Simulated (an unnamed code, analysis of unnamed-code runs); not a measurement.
## Charge state 0 of V_H in MgH2 (P4_2/mnm)

Wanted: the geometry of V_H at charge 0 in MgH2 (P4_2/mnm), and the states that it brings. We take a cell of 72 host atoms with 1 H taken out.

Calculated with the unnamed code; plane-wave PAW DFT, PBEsol; relaxation and single points of a defect supercell.

**1. Starting point**

The cell holds 71 atoms: 24 Mg and 47 H. Cell: a = 8.954 Å, b = 8.954 Å, c = 9.023 Å, α = 90.0°, β = 90.0°, γ = 90.0°. It derives from MgH2 (space group P4_2/mnm). Nearest the centre at fractional (0.402, 0.598, 0.500): Mg25 at 1.93 Å, Mg67 at 1.95 Å, Mg61 at 1.95 Å, H47 at 2.48 Å, H15 at 2.74 Å, H9 at 2.74 Å, H70 at 2.74 Å, H64 at 2.74 Å.

As a file:

```xyz
71
Lattice="8.9544 0.0000 0.0000 0.0000 8.9544 0.0000 0.0000 0.0000 9.0232" Properties=species:S:1:pos:R:3 pbc="T T T"
Mg    2.2386    2.2386    1.5039
Mg    0.0000    0.0000    0.0000
H     3.1141    3.1141    0.0000
H     3.6017    0.8755    1.5039
H     1.3631    1.3631    0.0000
H     0.8755    3.6017    1.5039
Mg    2.2386    2.2386    4.5116
Mg    0.0000    0.0000    3.0077
H     3.1141    3.1141    3.0077
H     3.6017    0.8755    4.5116
H     1.3631    1.3631    3.0077
H     0.8755    3.6017    4.5116
Mg    2.2386    2.2386    7.5194
Mg    0.0000    0.0000    6.0155
H     3.1141    3.1141    6.0155
H     3.6017    0.8755    7.5194
H     1.3631    1.3631    6.0155
H     0.8755    3.6017    7.5194
Mg    2.2386    6.7158    1.5039
Mg    0.0000    4.4772    0.0000
H     3.1141    7.5913    0.0000
H     3.6017    5.3527    1.5039
H     1.3631    5.8403    0.0000
H     0.8755    8.0789    1.5039
Mg    2.2386    6.7158    4.5116
Mg    0.0000    4.4772    3.0077
H     3.1141    7.5913    3.0077
H     1.3631    5.8403    3.0077
H     0.8755    8.0789    4.5116
Mg    2.2386    6.7158    7.5194
Mg    0.0000    4.4772    6.0155
H     3.1141    7.5913    6.0155
H     3.6017    5.3527    7.5194
H     1.3631    5.8403    6.0155
H     0.8755    8.0789    7.5194
Mg    6.7158    2.2386    1.5039
Mg    4.4772    0.0000    0.0000
H     7.5913    3.1141    0.0000
H     8.0789    0.8755    1.5039
H     5.8403    1.3631    0.0000
H     5.3527    3.6017    1.5039
Mg    6.7158    2.2386    4.5116
Mg    4.4772    0.0000    3.0077
H     7.5913    3.1141    3.0077
H     8.0789    0.8755    4.5116
H     5.8403    1.3631    3.0077
H     5.3527    3.6017    4.5116
Mg    6.7158    2.2386    7.5194
Mg    4.4772    0.0000    6.0155
H     7.5913    3.1141    6.0155
H     8.0789    0.8755    7.5194
H     5.8403    1.3631    6.0155
H     5.3527    3.6017    7.5194
Mg    6.7158    6.7158    1.5039
Mg    4.4772    4.4772    0.0000
H     7.5913    7.5913    0.0000
H     8.0789    5.3527    1.5039
H     5.8403    5.8403    0.0000
H     5.3527    8.0789    1.5039
Mg    6.7158    6.7158    4.5116
Mg    4.4772    4.4772    3.0077
H     7.5913    7.5913    3.0077
H     8.0789    5.3527    4.5116
H     5.8403    5.8403    3.0077
H     5.3527    8.0789    4.5116
Mg    6.7158    6.7158    7.5194
Mg    4.4772    4.4772    6.0155
H     7.5913    7.5913    6.0155
H     8.0789    5.3527    7.5194
H     5.8403    5.8403    6.0155
H     5.3527    8.0789    7.5194
```

The host's dielectric constants go in as inputs: (4.16, 4.16, 4.21) for the electrons alone, (11.89, 11.89, 8.50) with the ions, from a response run on this crystal (DFPT, PBEsol) at that run's own cell.

The cell's shortest repeat is 9.0 Å.

The total moment is held at 1 μB.

**2. Relaxing the atoms, PBEsol**

Random displacements of about 0.05 Å break the site symmetry at the start, so that the relaxation can reach a distorted minimum if there is one. Forces are taken at the zone centre alone. The electron count is odd, so at least one spin is unpaired; this run locks the moment at 1 μB.

q0_M1.relax_smeared/input.yaml

```yaml
crystal:
  lattice:
    - [4.47718515, 0.0, 0.0]
    - [0.0, 4.47718515, 0.0]
    - [0.0, 0.0, 3.0077407]
  atoms:
    - { symbol: Mg, position: [0.5, 0.5, 0.5] }
    - { symbol: Mg, position: [0.0, 0.0, 0.0] }
    - { symbol: H, position: [0.69554375, 0.69554375, 0.0] }
    - { symbol: H, position: [0.80445625, 0.19554375, 0.5] }
    - { symbol: H, position: [0.30445625, 0.30445625, 0.0] }
    - { symbol: H, position: [0.19554375, 0.80445625, 0.5] }
  supercell: [2, 2, 3]
  defects: [{ vacancy: 27 }]
basis:
  ecutwfc: 420
  xc_grid: 2
hamiltonian:
  xc: pbesol
kpoints:
  mp_grid: { grid: [1, 1, 1] }
magnetization:
  spin_polarized: true
  initial_magnetization: 1
  spin_locking: { lock_magnetization: hard }
scf:
  occupations: { method: fermi_dirac, width: 0.01 }
  max_iter: 80
output:
  forces: true
  charged_corrections: { epsilon: [4.16, 4.16, 4.21], static_epsilon: [11.89, 11.89, 8.5] }
relax:
  f_tol: 0.01
  max_steps: 80
  random_displacement: { amplitude: 0.05, seed: 7 }
checkpoint:
  write: "../q0_M1.relax_smeared.run"
  compress: false
  write_wavefunctions: true
  write_every: 100000
```

Started as:

```sh
$ dft run input.yaml --threads 4 --pin off --max-ram 7536MiB --backend cpu --events-out ev --progress --plain --runs-dir out
```

Numbers of over 12 decimals in the logs are rounded to 6 here.

The program printed:

```text
[... repeated set-up lines and file paths are left out, and long positions are rounded to six places ...]
Engine: dft, x86_64-unknown-linux-gnu
Pseudopotentials: kind: paw
Pseudopotential: Mg, paw, valence charge 10, recommended cutoff 420 eV (normal), Mg.paw
Pseudopotential: H, paw, valence charge 1, recommended cutoff 420 eV (normal), H.paw
Functional definition: PBEsol
  exchange = pbesol_x
  correlation = pbesol_c
Crystal: 71 atoms, lattice volume = 723.489 Å³
Basis set: ecut = 420 eV, 14111 PW (Γ), exchange–correlation on 120×120×128 points (8 copies of the dense FFT grid, shifted against one another)
Bands: 215, of which v1, the nominal top of the filled ones, is band 144 counted from 1 (143 counted from 0)
Symmetry: 1 space group operations
k-points: 1
Non-local potential: Mg, projectors of the file, l = 0: 3, l = 1: 2, l = 2: 1
Non-local potential: H, projectors of the file, l = 0: 2, l = 1: 1
PAW form: soft (Blöchl's): semilocal exchange-correlation on the pseudo side does not see the compensation charge
PAW frozen core: Mg, regenerated for the run's functional, and the local potential with it (the file was generated under x = pbe(κ = 0.804, μ = 0.219515), c = pbe(β = 0.066725))
PAW one-centre angular grid: Mg, 110 points (default); XC on 64 Gauss nodes
PAW one-centre angular grid: H, 110 points (default); XC on 64 Gauss nodes
Initial density: superposition of atomic densities (chi_scale 0.1, normalization cell, long waves kept (reshape's long-wave potential 0.02 eV rms))
Starting moments: Σ|m| = 1 μB on 71 of 71 sites
Initial wavefunctions: pseudopotential atomic-orbital guess
Functional: x = pbesol(κ = 0.804, μ = 0.123457), c = pbesol(β = 0.046)
SCF iter   1: F=—  HF=-46649.959333 eV  |F-HF|=—  |Δ(HF+E_count)|=         —  Δρ=3.99e-2 (↑3.98e-2 ↓3.99e-2)  dr2=4.14e1  dr2_m=5.05e-2  M=1.000 μB ∫|m|=1.023 μB  β_m=0.30  ethr=3.10e-3  ⟨swp⟩=6.0  Hψ=1944  notcnv=0  defer=30
preconditioner: auto → Resta (q_TF=auto, 2.339 Å⁻¹)  ε∞=2.7  [insulator: Δε(μ)=1.333 eV  Ē_g=10.446 eV  σ=0.010 eV  W_gap=1.00  n_scr=170 (ndim 8)  ℏωp=13.5 eV  f_vac=0.000  D(μ)=0.00/eV (n_scr^D=0)  ε∞_Penn≈2.7]
spin=Collinear: Resta preconditioning applied to the charge; magnetization (m = ρ↑ − ρ↓) channel mixes plain (no charge-response kernel on spin).
SCF iter   2: F=—  HF=-46641.850773 eV  |F-HF|=—  |Δ(HF+E_count)|=    8.11e0  Δρ=2.70e-2 (↑2.67e-2 ↓2.70e-2)  dr2=1.98e1  dr2_m=2.98e-2  M=1.000 μB ∫|m|=1.024 μB  β_m=0.63  ethr=3.10e-3  ⟨swp⟩=2.0  Hψ=527  notcnv=0  defer=129
SCF iter   3: F=—  HF=-46634.689657 eV  |F-HF|=—  |Δ(HF+E_count)|=    7.16e0  Δρ=2.63e-3 (↑2.63e-3 ↓2.58e-3)  dr2=1.05e-1  dr2_m=5.55e-4  M=1.000 μB ∫|m|=1.046 μB  β_m=0.69  ethr=3.10e-3  ⟨swp⟩=6.5  Hψ=426  notcnv=0  defer=129
SCF iter   4: F=—  HF=-46634.737111 eV  |F-HF|=—  |Δ(HF+E_count)|=   4.75e-2  Δρ=9.73e-4 (↑9.73e-4 ↓9.49e-4)  dr2=1.13e-2  dr2_m=5.20e-5  M=1.000 μB ∫|m|=1.051 μB  β_m=0.81  ethr=3.65e-5  ⟨swp⟩=3.5  Hψ=611  notcnv=0  defer=131
SCF iter   5: F=—  HF=-46634.746093 eV  |F-HF|=—  |Δ(HF+E_count)|=   8.98e-3  Δρ=8.48e-5 (↑8.00e-5 ↓8.48e-5)  dr2=1.44e-4  dr2_m=5.21e-7  M=1.000 μB ∫|m|=1.053 μB  β_m=0.91  ethr=3.95e-6  ⟨swp⟩=3.5  Hψ=418  notcnv=0  defer=131
SCF iter   6: F=—  HF=-46634.746343 eV  |F-HF|=—  |Δ(HF+E_count)|=   2.50e-4  Δρ=1.52e-5 (↑1.48e-5 ↓1.52e-5)  dr2=7.89e-6  dr2_m=8.32e-8  M=1.000 μB ∫|m|=1.053 μB  β_m=0.95  ethr=5.03e-8  ⟨swp⟩=2.0  Hψ=458  notcnv=0  defer=131
SCF iter   7: F=-46634.746350 eV  HF=-46634.746350 eV  |F-HF|=7.21e-8  |Δ(HF+E_count)|=   6.49e-6  Δρ=2.92e-6 (↑2.86e-6 ↓2.92e-6)  dr2=3.78e-7  dr2_m=1.40e-9  M=1.000 μB ∫|m|=1.053 μB  ethr=8.71e-10  ⟨swp⟩=4.0  Hψ=1085  notcnv=0
SCF 1 converged in 7 iterations: F = -46634.746350 eV  dr2 = 3.78e-7
  greatest PAW one-centre occupation: 1.000 electrons in one spin orbital (limit 2), on the Mg atom at site 12 (counted from 0), in its partial waves of l = 0
relax step   1: F+E_penalty+E_count = -46634.74634957 eV  Δ(F+E_penalty+E_count) = +0.000e0 eV  max|allowed force component| = 5.985e-1 eV/Å  Δτ_max = 0.0000 Å  (7 SCF iters, dr2 threshold 2.50e-6 eV, accepted)
[... the SCF cycles and remarks between the steps are left out from here to the last step ...]
relax step   2: F+E_penalty+E_count = -46634.97581499 eV  Δ(F+E_penalty+E_count) = -2.295e-1 eV  max|allowed force component| = 3.920e-1 eV/Å  Δτ_max = 0.1315 Å  (5 SCF iters, dr2 threshold 2.24e-5 eV, accepted)
relax step   3: F+E_penalty+E_count = -46635.19214242 eV  Δ(F+E_penalty+E_count) = -2.163e-1 eV  max|allowed force component| = 1.604e-2 eV/Å  Δτ_max = 0.0797 Å  (5 SCF iters, dr2 threshold 9.61e-6 eV, accepted)
relax step   4: F+E_penalty+E_count = -46635.19214273 eV  Δ(F+E_penalty+E_count) = -3.043e-7 eV  max|allowed force component| = 1.621e-2 eV/Å  Δτ_max = 0.0000 Å  (3 SCF iters, accepted)
SCF iter   1: F=—  HF=-46635.193177 eV  |F-HF|=—  |Δ(HF+E_count)|=         —  Δρ=2.46e-4 (↑2.46e-4 ↓2.42e-4)  dr2=1.33e-3  dr2_m=1.68e-6  M=1.000 μB ∫|m|=1.053 μB  β_m=0.30  ethr=5.21e-6  ⟨swp⟩=6.0  Hψ=1034  notcnv=0  defer=127
SCF iter   2: F=—  HF=-46635.193003 eV  |F-HF|=—  |Δ(HF+E_count)|=   1.75e-4  Δρ=1.75e-4 (↑1.75e-4 ↓1.73e-4)  dr2=6.84e-4  dr2_m=9.10e-7  M=1.000 μB ∫|m|=1.053 μB  β_m=0.65  ethr=4.63e-7  ⟨swp⟩=1.0  Hψ=496  notcnv=0  defer=127
SCF iter   3: F=—  HF=-46635.192829 eV  |F-HF|=—  |Δ(HF+E_count)|=   1.74e-4  Δρ=9.91e-6 (↑9.91e-6 ↓9.41e-6)  dr2=2.97e-6  dr2_m=1.82e-8  M=1.000 μB ∫|m|=1.053 μB  β_m=0.82  ethr=2.38e-7  ⟨swp⟩=2.0  Hψ=398  notcnv=0  defer=127
SCF iter   4: F=—  HF=-46635.192926 eV  |F-HF|=—  |Δ(HF+E_count)|=   9.70e-5  Δρ=2.81e-6 (↑2.71e-6 ↓2.81e-6)  dr2=2.09e-7  dr2_m=6.59e-10  M=1.000 μB ∫|m|=1.053 μB  β_m=0.91  ethr=1.03e-9  ⟨swp⟩=2.0  Hψ=537  notcnv=0  defer=127
SCF iter   5: F=-46635.192926 eV  HF=-46635.192926 eV  |F-HF|=1.59e-9  |Δ(HF+E_count)|=   4.99e-8  Δρ=3.89e-7 (↑3.58e-7 ↓3.89e-7)  dr2=3.77e-9  dr2_m=6.46e-11  M=1.000 μB ∫|m|=1.053 μB  ethr=3.48e-11  ⟨swp⟩=3.0  Hψ=1012  notcnv=0
SCF 5 converged in 5 iterations: F = -46635.192926 eV  dr2 = 3.77e-9
relax step   5: F+E_penalty+E_count = -46635.19292630 eV  Δ(F+E_penalty+E_count) = -7.836e-4 eV  max|allowed force component| = 2.223e-3 eV/Å  Δτ_max = 0.0079 Å  (5 SCF iters, accepted)
NSCF: frozen V_eff on 1 k-points
the search or the solves at the SCF's close seem to have found levels that the self-consistency loop had missed (the run counts 1). By its estimate they hold under 1e-12 electrons; where the run keeps them, the occupations were computed again with them
SCF converged after 5 iterations
Magnetization: 1.0000 μB (144.0000 up, 143.0000 down)
Absolute magnetization: 1.0527 μB (∫|ρ↑−ρ↓|, with the PAW one-centre terms)
Spin contamination: 0.0021 ħ² per cell (⟨S²⟩ above its minimum at these occupations)
Per-site moments (μB) at R_I (Å): [(0.000907153, 0.795348), (0.000463107, 0.794442), (0.0019271, 0.797460), [... 68 left out ...]
Free energy (F): -46635.192926 eV
Harris-Foulkes:  -46635.192926 eV  (|F-HF|=1.59e-9)
Internal energy: -46635.192926 eV  (E = F + TS)
E sigma→0 (E₀):  -46635.192926 eV
Fermi energy:    4.795099 (↑ 5.320132, ↓ 3.462175) eV
--- Per-component energies (eV) ---
  E_band       = -8951.078733
  E_kinetic    = 2474.172081
  E_local      = -41248.515437  (includes V_loc(G=0)·N_el)
  E_nonlocal   = 2364.327062
  E_hartree    = 14783.033397
  E_xc         = -1113.064110
  E_vxc        = -1446.592399  (∫ρ·V_xc dr)
  E_paw        = -6766.333097  (= ΣΔE_a)
  E_vpaw       = -660.475706  (= ΣTr[D̂ρ^β])
  E_aug_tail   = -0.060841  (compensation charges beyond the density's cutoff)
  E_ewald      = -17130.164677
  E_core_change = 1.412694  (= ΣΔE_core)
  E_smearing   = -0.000000  (= −TS)
  E_closure    = 0.000000  (closes the sum)
  Σ components = -46635.192926   (vs F -46635.192926, Δ=0.00e0)
--- Forces (eV/Å), atoms counted from 1 ---
  atom   1  Mg     0.00045598     0.00054515     0.00060662
  atom   2  Mg     0.00024686    -0.00020322     0.00022992
  [... 6 atoms left out ...]
  atom   9  H     -0.00066859    -0.00178825    -0.00071238
  [... 5 atoms left out ...]
  atom  15  H     -0.00025745    -0.00112573     0.00082557
  [... 9 atoms left out ...]
  atom  25  Mg     0.00202684    -0.00222312    -0.00040531
  [... 2 atoms left out ...]
  atom  28  H     -0.00074979    -0.00021467    -0.00043838
  [... 3 atoms left out ...]
  atom  32  H     -0.00030656     0.00067488     0.00015357
  [... 1 atom left out ...]
  atom  34  H     -0.00051730     0.00058546     0.00025101
  [... 12 atoms left out ...]
  atom  47  H      0.00125400    -0.00143674     0.00016417
  [... 13 atoms left out ...]
  atom  61  Mg    -0.00100540     0.00105934     0.00188390
  [... 5 atoms left out ...]
  atom  67  Mg    -0.00068773     0.00035839    -0.00168648
  [... 2 atoms left out ...]
  atom  70  H      0.00069193     0.00040957     0.00094508
  [... 1 atom left out ...]
  max |Σ_I F_I| component: 8.41e-6 eV/Å
--- Band table (eV) ---
  k-point 0 ↑: bands = ["-71.3905", "-71.3564", "-71.3554", "-71.2979", [... 207 left out ...] "13.6680", "13.6698", "13.7264", "13.7368"]
  k-point 0 ↓: bands = ["-71.3721", "-71.3382", "-71.3372", "-71.2950", [... 207 left out ...] "13.6880", "13.7289", "13.7603", "13.7916"]
--- Relaxed structure (5 steps of the walk, 5 accepted, 0 SCFs on fresh bases) ---
  F+E_penalty+E_count = -46635.19292630 eV   max|allowed force component| = 2.223e-3 eV/Å
  atoms:
    - { symbol: Mg, position: [0.249731, 0.249057, 0.166484] }
    - { symbol: Mg, position: [0.000712, -0.000883, -5.5572829982902375e-5] }
    [... 6 atoms left out ...]
    - { symbol: H, position: [0.346992, 0.348164, 0.332836] }
    [... 5 atoms left out ...]
    - { symbol: H, position: [0.346996, 0.348134, 0.667051] }
    [... 9 atoms left out ...]
    - { symbol: Mg, position: [0.251013, 0.748829, 0.499966] }
    [... 2 atoms left out ...]
    - { symbol: H, position: [0.153473, 0.650967, 0.333675] }
    [... 3 atoms left out ...]
    - { symbol: H, position: [0.348915, 0.846364, 0.666241] }
    [... 1 atom left out ...]
    - { symbol: H, position: [0.153454, 0.650955, 0.666249] }
    [... 12 atoms left out ...]
    - { symbol: H, position: [0.596238, 0.403648, 0.499944] }
    [... 13 atoms left out ...]
    - { symbol: Mg, position: [0.500597, 0.499258, 0.331491] }
    [... 5 atoms left out ...]
    - { symbol: Mg, position: [0.500552, 0.499303, 0.668361] }
    [... 2 atoms left out ...]
    - { symbol: H, position: [0.651721, 0.652850, 0.667027] }
    [... 1 atom left out ...]
```

Elapsed: 12 s, on 4 threads of Intel Xeon Platinum 8488C (Sapphire Rapids), shared host; peak memory 1.3 GiB.

Relaxation path:

```tsv
step	energy less that of the first step (eV)	largest force component (eV/Å)
1	0.0000	0.5985
2	-0.2295	0.3920
3	-0.4458	0.0160
4	-0.4458	0.0162
5	-0.4466	0.0022
```

The atoms that moved most (Å, from the sites as typed, ahead of the random displacement, the mean shift of all atoms taken out):

```tsv
atom	dx	dy	dz	length
H47	-0.016	0.017	0.000	0.023
H65	0.008	0.018	0.000	0.020
H12	-0.018	-0.007	0.000	0.020
Mg61	0.003	-0.003	-0.016	0.017
Mg67	0.003	-0.002	0.016	0.016
H3	0.004	-0.012	0.000	0.013
H64	-0.007	0.010	-0.004	0.013
H9	-0.009	0.007	-0.004	0.013
```

The largest force component ends at 0.0022 eV/Å, within the tolerance of 0.01 eV/Å. The energy fell by 0.45 eV, counted from the randomly displaced start.

The atoms nearest to the centre after the run:

```tsv
atom	distance (Å)
Mg25	1.914
Mg67	1.965
Mg61	1.966
H47	2.458
H32	2.726
H27	2.727
H34	2.728
H28	2.728
H70	2.740
H64	2.740
H15	2.741
H9	2.741
```

(Continued in part 2 of 2.)

[Logs are printed without paths, hosts, clocks, repeated set-up lines and the standing remarks that a program may print on its own settings, such as how far it seeks lower states.]

[Hosts, paths, dates, database ids (printed as entryN), source tags and the programs' standing remarks are cut or masked in the printed files.]

[A defect's name tells the site on which it was built; relaxed atoms can leave that site.]

[For some hosts the program warned that the k-mesh of the response run may be too coarse for force constants and the static dielectric constant; such warnings are not shown here.]
